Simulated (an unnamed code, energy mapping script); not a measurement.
## Spin model of NiI2 from collinear orders

Wanted: the magnetic order of NiI2, its couplings and an estimate of its ordering temperature, by PBE+U (6 eV).

Main program and level: unnamed code; PBE with U = 6 eV on Ni d, ortho-atomic projectors; plane waves, U on orthogonalised atomic orbitals unless named otherwise, collinear spin, no spin–orbit coupling.

The database entry behind the starting cell differs from later determinations by our own check (an axis about 0.9 % short against later determinations), so it need not match the best structure at ambient conditions.

## 1. Starting point

It takes space group R-3m (No. 166, trigonal). Conventional cell: a = 3.892 Å, b = 3.892 Å, c = 19.634 Å, α = 90.00°, β = 90.00°, γ = 120.00°. Nearest to Ni lie 6 I at 2.78 Å. Nearest to I lie 3 Ni at 2.78 Å. Farther neighbours and most contacts between anions are not listed.

The U corrects the self-interaction that lets semilocal functionals spread d and f electrons too far. Its value here is typed, not computed.

## 2. A first run with parallel moments

One run in the crystal's own cell, under PBE with U = 5.7 eV on Ni d, ortho-atomic projectors, shows which elements keep a moment. Transition or f elements with 0.3 μB or more enter the spin model; moments induced on other atoms do not.

Contents of input.yaml:

```yaml
crystal:
  lattice:
    - [1.946, 1.123523624, 6.544666667]
    - [-1.946, 1.123523624, 6.544666667]
    - [0.0, -2.247047248, 6.544666667]
  atoms:
    - { symbol: Ni, position: [0.0, 0.0, 0.0], spin: 2.0 }
    - { symbol: I, position: [0.25, 0.25, 0.25] }
    - { symbol: I, position: [0.75, 0.75, 0.75] }
magnetization:
  spin_polarized: true
kpoints:
  mp_grid: { grid: [8, 8, 8] }
hamiltonian:
  xc: pbe
  hubbard:
    sites: [{ species: Ni, l: d, u_eff: 5.7 }]
    projectors: ortho-atomic
scf:
  occupations: { method: fermi_dirac, width: 0.05 }
output:
  eigenvalues: true
```

Started as:

```bash
> dft run input.yaml --threads 4 --pin off --max-ram 8192MiB --backend cpu --events-out ev --progress --plain --runs-dir out
```

Numbers of over 12 decimals in the logs are rounded to 6 here.

The log of the run:

```text
basis.fft_grid_basis auto: the FFT boxes are laid along the combinations [[1, 0, -1], [0, 1, -1], [0, 0, 1]] of the cell's own vectors, 3.892, 3.892 and 6.920 Å long. The dense box has 27×27×48 points. Along the cell's own vectors, as sized, it would have 48×48×48, 3.16 times as many. Of the 12 symmetry operations that the crystal satisfies within crystal.symmetry.tolerance (time reversal apart; of a slab, those that [...]
Engine: dft, aarch64-unknown-linux-gnu
Pseudopotentials: kind: paw
Pseudopotential: Ni, paw, valence charge 18, recommended cutoff 420 eV (normal), Ni.paw
Pseudopotential: I, paw, valence charge 17, recommended cutoff 420 eV (normal), I.paw
Functional definition: PBE
  parameter kappa = 0.804
  parameter beta = 0.066725
  exchange = pbe_x(kappa = kappa, mu = beta*pi^2/3)
  correlation = pbe_c(beta = beta)
Crystal: 3 atoms, lattice volume = 85.855 Å³
Basis set: ecut = 420 eV, 1713 PW (Γ), FFT grids on a1−a3, a2−a3, a3
Bands: 33, of which v1, the nominal top of the filled ones, is band 26 counted from 1 (25 counted from 0)
Symmetry: 12 space group operations
Space group: R-3m (ITA 166), of the structure as read, at distance tolerance 4.4e-5 Å
Magnetic group: BNS 166.97 (UNI 1327), of the structure as read, at distance tolerance 4.4e-5 Å
k-points: 65 of 512
Non-local potential: Ni, projectors of the file, l = 0: 3, l = 1: 2, l = 2: 3, l = 3: 1
Non-local potential: I, projectors of the file, l = 0: 2, l = 1: 2, l = 2: 2, l = 3: 2
PAW form: soft (Blöchl's): semilocal exchange-correlation on the pseudo side does not see the compensation charge
PAW one-centre angular grid: Ni, 590 points (default); XC on 64 Gauss nodes
PAW one-centre angular grid: I, 590 points (default); XC on 64 Gauss nodes
Initial density: superposition of atomic densities (chi_scale 0.1, normalization cell, long waves kept (reshape's long-wave potential 0.11 eV rms))
Starting moments: Σ|m| = 2 μB on 1 of 3 sites
Initial wavefunctions: pseudopotential atomic-orbital guess
Functional: x = pbe(κ = 0.804, μ = 0.219515), c = pbe(β = 0.066725)
SCF iter   1: F=—  HF=-20870.293361 eV  |F-HF|=—  |Δ(HF+E_count)|=         —  Δρ=2.05e-1 (↑2.77e-2 ↓2.05e-1)  dr2=4.90e1  dr2_m=6.70e0  M=0.305 μB ∫|m|=0.329 μB  β_m=0.30  ethr=3.10e-3  ⟨swp⟩=7.7  Hψ=19522  notcnv=0  defer=7
preconditioner: auto → Kerker (q_TF=auto, 2.510 Å⁻¹)  [metal: Δε(μ)=0.012 eV  Ē_g=11.774 eV  σ=0.050 eV  W_gap=0.06  n_scr=28 (ndim 8)  ℏωp=19.6 eV  f_vac=0.045  D(μ)=3.88/eV (n_scr^D=28)]
spin=Collinear: Kerker preconditioning applied to the charge; magnetization (m = ρ↑ − ρ↓) channel mixes plain (no charge-response kernel on spin).
[...]
SCF iter  20: F=—  HF=-20864.345707 eV  |F-HF|=—  |Δ(HF+E_count)|=   6.83e-7  Δρ=8.14e-6 (↑5.42e-6 ↓8.14e-6)  dr2=2.19e-7  dr2_m=5.41e-9  M=2.000 μB ∫|m|=2.047 μB  β_m=0.99  ethr=3.47e-9  ⟨swp⟩=2.0  Hψ=5436  notcnv=0  defer=165
SCF iter  21: F=-20864.345708 eV  HF=-20864.345708 eV  |F-HF|=1.28e-8  |Δ(HF+E_count)|=   2.39e-7  Δρ=5.08e-6 (↑2.22e-6 ↓5.08e-6)  dr2=3.79e-8  dr2_m=3.07e-9  M=2.000 μB ∫|m|=2.047 μB  ethr=1.92e-10  ⟨swp⟩=11.3  Hψ=18184  notcnv=0
SCF 1 converged in 21 iterations: F = -20864.345708 eV  dr2 = 3.79e-8
[...]
Symmetry: 6 space group operations
k-points: 90 of 512
[...]
Starting moments: Σ|m| = 2 μB on 1 of 3 sites; this step starts from the density that it was given
[...]
spin=Collinear: Resta preconditioning applied to the charge; magnetization (m = ρ↑ − ρ↓) channel mixes plain (no charge-response kernel on spin).
[...]
an SCF along what the orbitals of the run's state read of its open shells (or to have them read: on a GPU, or by another smearing), with 6 of the crystal's symmetry operations given up (90 k-points in place of 65), reached no lower state that the run goes on to. This is no proof of a minimum
SCF converged after 21 iterations
Magnetization: 2.0000 μB (27.0000 up, 25.0000 down)
Absolute magnetization: 2.0467 μB (∫|ρ↑−ρ↓|, with the PAW one-centre terms)
Spin contamination: 0.0035 ħ² per cell (⟨S²⟩ above its minimum at these occupations)
Per-site moments (μB) at R_I (Å): [(1.512591, 1.146591), (0.156816, 1.146591), (0.156816, 1.146591)]
Free energy (F): -20864.345708 eV
Harris-Foulkes:  -20864.345708 eV  (|F-HF|=1.28e-8)
Internal energy: -20864.345703 eV  (E = F + TS)
E sigma→0 (E₀):  -20864.345705 eV
Entropy (-TS):   -0.000005 eV (-0.002 meV/atom)
Fermi energy:    8.698516 eV
--- Per-component energies (eV) ---
  E_band       = -1175.477055
  E_kinetic    = 654.269407
  E_local      = -9003.735861  (includes V_loc(G=0)·N_el)
  E_nonlocal   = 460.780052
  E_hartree    = 4230.736131
  E_xc         = -338.106064
  E_vxc        = -362.753397  (∫ρ·V_xc dr)
  E_hubbard    = 1.211084  (on-site DFT+U / exact-exchange correction)
  E_vhub       = -21.832294  (the Hubbard potential's part of the band-sum identity)
  E_paw        = -11265.826883  (= ΣΔE_a)
  E_vpaw       = -1363.692810  (= ΣTr[D̂ρ^β])
  E_aug_tail   = 0.000497  (compensation charges beyond the density's cutoff)
  E_ewald      = -5603.674067
  E_smearing   = -0.000005  (= −TS)
  E_closure    = -0.000000  (closes the sum)
  Σ components = -20864.345708   (vs F -20864.345708, Δ=0.00e0)
--- Band table (eV; the first three rows and the last of 130) ---
  k-point 0 ↑: bands = [... 22 lower, 7.7540, 7.9245, 7.9245, 8.0459, 8.0459, 11.8799, 12.9690, 14.7548, ... 3 higher]
  k-point 1 ↑: bands = [... 22 lower, 6.9643, 7.3076, 7.6497, 7.8019, 7.9831, 12.5274, 13.5845, 14.3845, ... 3 higher]
  k-point 2 ↑: bands = [... 22 lower, 5.5394, 6.0390, 7.1387, 7.5997, 7.7648, 12.3390, 13.9411, 15.1055, ... 3 higher]
  k-point 64 ↓: bands = [... 22 lower, 6.9409, 7.8946, 7.8946, 9.8912, 9.8912, 13.3606, 13.4901, 15.1726, ... 3 higher]
Occupation matrices written to <dir>
```

The job ended after 27 s (4 threads of Arm Neoverse V2, shared host; peak memory 1.4 GiB).

Reading the cycles: dr2 is the Hartree energy of the density residual (eV), the measure of convergence; HF is the Harris–Foulkes estimate of the energy, which meets the free energy F at convergence.

Spin moment in the sphere by atom:

| atom | spin moment in the sphere (μB) |
| --- | --- |
| Ni1 | 1.51 |
| I2 | 0.16 |
| I3 | 0.16 |

The run ends ferromagnetic; Ni carries the moments.

## 3. Seed run in the crystal's own cell

A corrected shell can settle in several orbital fillings. One parallel run, with an occupation width a fifth wider than the orders use, therefore is to supply the occupation matrices. All orders start from them.

input.yaml, the sections that differ from step 2:

```yaml
kpoints:
  mp_grid: { grid: [5, 5, 5] }
hamiltonian:
  xc: pbe
  hubbard:
    sites: [{ species: Ni, l: d, u_eff: 6.0 }]
    projectors: ortho-atomic
scf:
  occupations: { method: fermi_dirac, width: 0.06 }
# crystal, magnetization, output: as in step 2
```

The log of the run:

```text
[...]
Crystal: 3 atoms, lattice volume = 85.855 Å³
Basis set: ecut = 420 eV, 1713 PW (Γ), FFT grids on a1−a3, a2−a3, a3
Bands: 33, of which v1, the nominal top of the filled ones, is band 26 counted from 1 (25 counted from 0)
Symmetry: 12 space group operations
[...]
k-points: 19 of 125
[...]
Starting moments: Σ|m| = 2 μB on 1 of 3 sites
[...]
SCF iter   1: F=—  HF=-20870.277199 eV  |F-HF|=—  |Δ(HF+E_count)|=         —  Δρ=2.05e-1 (↑2.83e-2 ↓2.05e-1)  dr2=4.92e1  dr2_m=6.75e0  M=0.171 μB ∫|m|=0.202 μB  β_m=0.30  ethr=3.10e-3  ⟨swp⟩=7.8  Hψ=5707  notcnv=0  defer=4
[...]
SCF iter  21: F=-20864.273900 eV  HF=-20864.273900 eV  |F-HF|=5.80e-8  |Δ(HF+E_count)|=   1.93e-7  Δρ=5.32e-6 (↑2.53e-6 ↓5.32e-6)  dr2=3.34e-8  dr2_m=5.51e-9  M=2.000 μB ∫|m|=2.047 μB  ethr=1.92e-10  ⟨swp⟩=9.5  Hψ=5770  notcnv=0
SCF 1 converged in 21 iterations: F = -20864.273900 eV  dr2 = 3.34e-8
[...]
Symmetry: 6 space group operations
k-points: 23 of 125
[...]
SCF 2 converged in 4 iterations: F = -20864.273900 eV  dr2 = 3.40e-9
[...]
SCF converged after 21 iterations
Magnetization: 2.0000 μB (27.0000 up, 25.0000 down)
Absolute magnetization: 2.0468 μB (∫|ρ↑−ρ↓|, with the PAW one-centre terms)
[...]
Per-site moments (μB) at R_I (Å): [(1.527842, 1.146591), (0.152468, 1.146591), (0.152468, 1.146591)]
Free energy (F): -20864.273900 eV
[...]
Internal energy: -20864.273876 eV  (E = F + TS)
E sigma→0 (E₀):  -20864.273888 eV
Entropy (-TS):   -0.000024 eV (-0.008 meV/atom)
Fermi energy:    8.724337 eV
[...]
--- Band table (eV; the first three rows and the last of 38) ---
  k-point 0 ↑: bands = [... 22 lower, 7.7639, 7.9341, 7.9341, 8.0439, 8.0439, 11.8748, 12.9695, 14.7460, ... 3 higher]
  k-point 1 ↑: bands = [... 22 lower, 6.0789, 6.5446, 7.3515, 7.7089, 7.8631, 12.5836, 13.7973, 15.0009, ... 3 higher]
  k-point 2 ↑: bands = [... 22 lower, 4.4356, 5.4408, 6.6466, 6.9755, 7.5262, 11.6644, 13.3414, 14.8283, ... 3 higher]
  k-point 18 ↓: bands = [... 22 lower, 6.8104, 6.9751, 7.4123, 9.3969, 9.8839, 12.7891, 14.4939, 14.9817, ... 3 higher]
Occupation matrices written to <dir>
```

It took 7.4 s on 4 threads; peak memory 0.69 GiB; 28 s of CPU time.

Read from the output:

| Item | Value |
| --- | --- |
| final state | ferromagnetic |
| electrons in the corrected shells | 8.496 e |
| largest moment | 1.528 μB |

## 4. Order 1: parallel, cell A of 6 atoms

The parallel order is the zero of energy for this cell and mesh.

Contents of input.yaml:

```yaml
crystal:
  lattice:
    - [-1.946, 3.370570872, 0.0]
    - [-5.838, -3.370570872, 0.0]
    - [1.946, 1.123523624, 6.544666667]
  atoms:
    - { symbol: Ni, position: [0.5, 0.5, 0.0], spin: 2.0 }
    - { symbol: Ni, position: [0.0, 0.0, 0.0], spin: 2.0 }
    - { symbol: I, position: [0.5, 0.75, 0.75] }
    - { symbol: I, position: [0.0, 0.25, 0.75] }
    - { symbol: I, position: [0.5, 0.25, 0.25] }
    - { symbol: I, position: [0.0, 0.75, 0.25] }
magnetization:
  spin_polarized: true
kpoints:
  mp_grid: { grid: [5, 3, 3] }
hamiltonian:
  xc: pbe
  hubbard:
    sites:
      - { species: Ni, l: d, u_eff: 6.0 }
      - { site: 0, l: d, u_eff: 6.0, starting_ns: [{ spin: up, occupation_matrix: ni1_major }, { spin: down, occupation_matrix: ni1_minor }] }
      - { site: 1, l: d, u_eff: 6.0, starting_ns: [{ spin: up, occupation_matrix: ni1_major }, { spin: down, occupation_matrix: ni1_minor }] }
    projectors: ortho-atomic
    occupation_matrices:
      ni1_major:
        matrix:
          - [0.997, 0.0, 0.0, 0.0, 0.0]
          - [0.0, 0.998, 0.0, 0.0, 0.0]
          - [0.0, 0.0, 0.998, 0.0, 0.0]
          - [0.0, 0.0, 0.0, 0.997, 0.0]
          - [0.0, 0.0, 0.0, 0.0, 0.997]
      ni1_minor:
        matrix:
          - [0.995, 0.0, 0.0, 0.0, 0.0]
          - [0.0, 0.493, 0.0, 0.0, 0.34]
          - [0.0, 0.0, 0.493, 0.34, 0.0]
          - [0.0, 0.0, 0.34, 0.764, 0.0]
          - [0.0, 0.34, 0.0, 0.0, 0.764]
scf:
  occupations: { method: fermi_dirac, width: 0.05 }
output:
  eigenvalues: true
  write_density: true
  write_potential: true
  elf: true
  volumetric_format: npy
```

The log of the run:

```text
[...]
Crystal: 6 atoms, lattice volume = 171.709 Å³
Basis set: ecut = 420 eV, 3375 PW (Γ)
Bands: 65, of which v1, the nominal top of the filled ones, is band 52 counted from 1 (51 counted from 0)
Symmetry: 8 space group operations
[...]
k-points: 15 of 45
[...]
Starting moments: Σ|m| = 4 μB on 2 of 6 sites
[...]
SCF iter   1: F=—  HF=-41738.952714 eV  |F-HF|=—  |Δ(HF+E_count)|=         —  Δρ=1.99e-1 (↑2.79e-2 ↓1.99e-1)  dr2=9.39e1  dr2_m=1.27e1  M=0.548 μB ∫|m|=0.597 μB  β_m=0.30  ethr=3.10e-3  ⟨swp⟩=7.6  Hψ=7961  notcnv=0  defer=14
[...]
SCF iter  15: F=-41728.558367 eV  HF=-41728.558367 eV  |F-HF|=8.62e-8  |Δ(HF+E_count)|=   1.03e-7  Δρ=6.02e-6 (↑2.45e-6 ↓6.02e-6)  dr2=9.05e-8  dr2_m=7.96e-9  M=4.000 μB ∫|m|=4.093 μB  ethr=9.62e-11  ⟨swp⟩=12.1  Hψ=9620  notcnv=0
SCF 1 converged in 15 iterations: F = -41728.558367 eV  dr2 = 9.05e-8
[...]
SCF converged after 15 iterations
Magnetization: 4.0000 μB (54.0000 up, 50.0000 down)
Absolute magnetization: 4.0923 μB (∫|ρ↑−ρ↓|, with the PAW one-centre terms)
[...]
Per-site moments (μB) at R_I (Å): [(1.527535, 1.146591), (1.527535, 1.146591), (0.152228, 1.146591), (0.152228, 1.146591), (0.152228, 1.146591), (0.152228, 1.146591)]
Free energy (F): -41728.558367 eV
[...]
Internal energy: -41728.558361 eV  (E = F + TS)
E sigma→0 (E₀):  -41728.558364 eV
Entropy (-TS):   -0.000006 eV (-0.001 meV/atom)
Fermi energy:    8.717182 eV
[...]
--- Specified on-site occupations, and those of the state reported ---
  electrons in the specified blocks: 16.9920 specified, 16.9928 found
  site 0 (l=d) ↓: largest change of an orbital's occupation 0.0020; electrons 3.5090 specified, 3.5091 found; spectral distance 0.0024
[...]
site 0 (l=d) ↑: largest change of an orbital's occupation 0.0004; electrons 4.9870 specified, 4.9873 found; spectral distance 0.0003
[...]
--- Band table (eV; the first three rows and the last of 30) ---
  k-point 0 ↑: bands = [... 48 lower, 7.8791, 7.9244, 7.9324, 7.9329, 8.0424, 8.0433, 10.4359, 11.8741, ... 9 higher]
  k-point 1 ↑: bands = [... 48 lower, 6.9703, 7.6026, 7.7635, 7.7640, 8.2045, 8.2054, 11.2218, 12.9719, ... 9 higher]
  k-point 2 ↑: bands = [... 48 lower, 6.8095, 7.3732, 7.8664, 7.8668, 7.9690, 8.0633, 11.3740, 12.6193, ... 9 higher]
  k-point 14 ↓: bands = [... 48 lower, 6.9606, 6.9782, 9.5903, 9.7631, 9.7966, 9.9169, 11.2728, 11.3394, ... 9 higher]
Occupation matrices written to <dir>
```

Run time: 9.1 s. Hardware: 4 threads; peak memory 0.77 GiB.

Spin moment in the sphere by atom:

| atom | spin moment in the sphere (μB) |
| --- | --- |
| Ni1 | 1.53 |
| Ni2 | 1.53 |
| I3 | 0.15 |
| I4 | 0.15 |
| I5 | 0.15 |
| I6 | 0.15 |

The run ends ferromagnetic.

Spin density in the bc plane at fractional x = 0.000, with atoms of Ni and I within 0.2 Å of it.

Ten even steps from '0' (0.0 e/Å³) to '9' (4.6 e/Å³), each cell a mean:
```
5200000000000000003
0000000000000000000
0000000000000000000
0000000000000000000
0000000000000000000
0000000000000000000
0000000000000000000
0000000000000000000
0000000000000000000
0000000000000000000
0000000000000000000
0000000000000000000
0000000000000000000
0000000000000000000
0000000000000000000
0000000000000000000
0000000000000000000
2100000000000000001
9200000000000000005
```
Columns run along b (6.7 Å), rows up along c (6.9 Å). Atoms in or near the plane, at fractional coordinates: Ni at (0.00, 0.00), I at (0.25, 0.75), I at (0.75, 0.25).

ELF in the bc plane at fractional x = 0.000, with atoms of Ni and I within 0.2 Å of it. It is the smooth field of the valence electrons, not physical close to the nuclei.

Values, 10 rows by 16 columns, each cell a mean:
```
0.37 0.17 0.29 0.52 0.58 0.59 0.57 0.40 0.14 0.06 0.06 0.07 0.11 0.16 0.28 0.43
0.20 0.49 0.67 0.52 0.38 0.47 0.61 0.63 0.25 0.03 0.03 0.06 0.11 0.13 0.15 0.18
0.47 0.69 0.54 0.28 0.32 0.44 0.65 0.59 0.14 0.03 0.04 0.07 0.09 0.08 0.07 0.11
0.54 0.72 0.66 0.58 0.62 0.71 0.65 0.27 0.03 0.02 0.03 0.04 0.04 0.03 0.02 0.10
0.18 0.48 0.65 0.65 0.55 0.37 0.14 0.02 0.01 0.01 0.03 0.08 0.15 0.21 0.16 0.08
0.13 0.05 0.08 0.07 0.04 0.02 0.02 0.01 0.02 0.15 0.44 0.64 0.71 0.73 0.70 0.48
0.28 0.04 0.03 0.05 0.05 0.04 0.03 0.02 0.18 0.61 0.70 0.57 0.44 0.53 0.67 0.70
0.19 0.10 0.10 0.11 0.08 0.05 0.03 0.06 0.44 0.66 0.53 0.27 0.30 0.43 0.67 0.59
0.22 0.21 0.15 0.13 0.08 0.03 0.02 0.10 0.46 0.65 0.58 0.50 0.56 0.65 0.50 0.20
0.56 0.38 0.21 0.14 0.13 0.14 0.12 0.10 0.19 0.39 0.49 0.49 0.44 0.27 0.18 0.36
```
Columns run along b (6.7 Å), rows up along c (6.9 Å). Atoms in or near the plane, at fractional coordinates: Ni at (0.00, 0.00), I at (0.25, 0.75), I at (0.75, 0.25).

(Continued in part 2 of 2.)

[Logs and program files are shortened in this print: banners, set-up blocks, solver, clock and traceback lines can be left out without a mark of their own.]

[Logs are printed without paths, hosts, clocks, repeated set-up lines and the standing remarks that a program may print on its own settings, such as how far it seeks lower states.]

[Hosts, paths, dates, database ids (printed as entryN), source tags and the programs' standing remarks are cut or masked in the printed files.]

[Where a cell is said to come from a database of computed structures, the database is the Materials Project.]
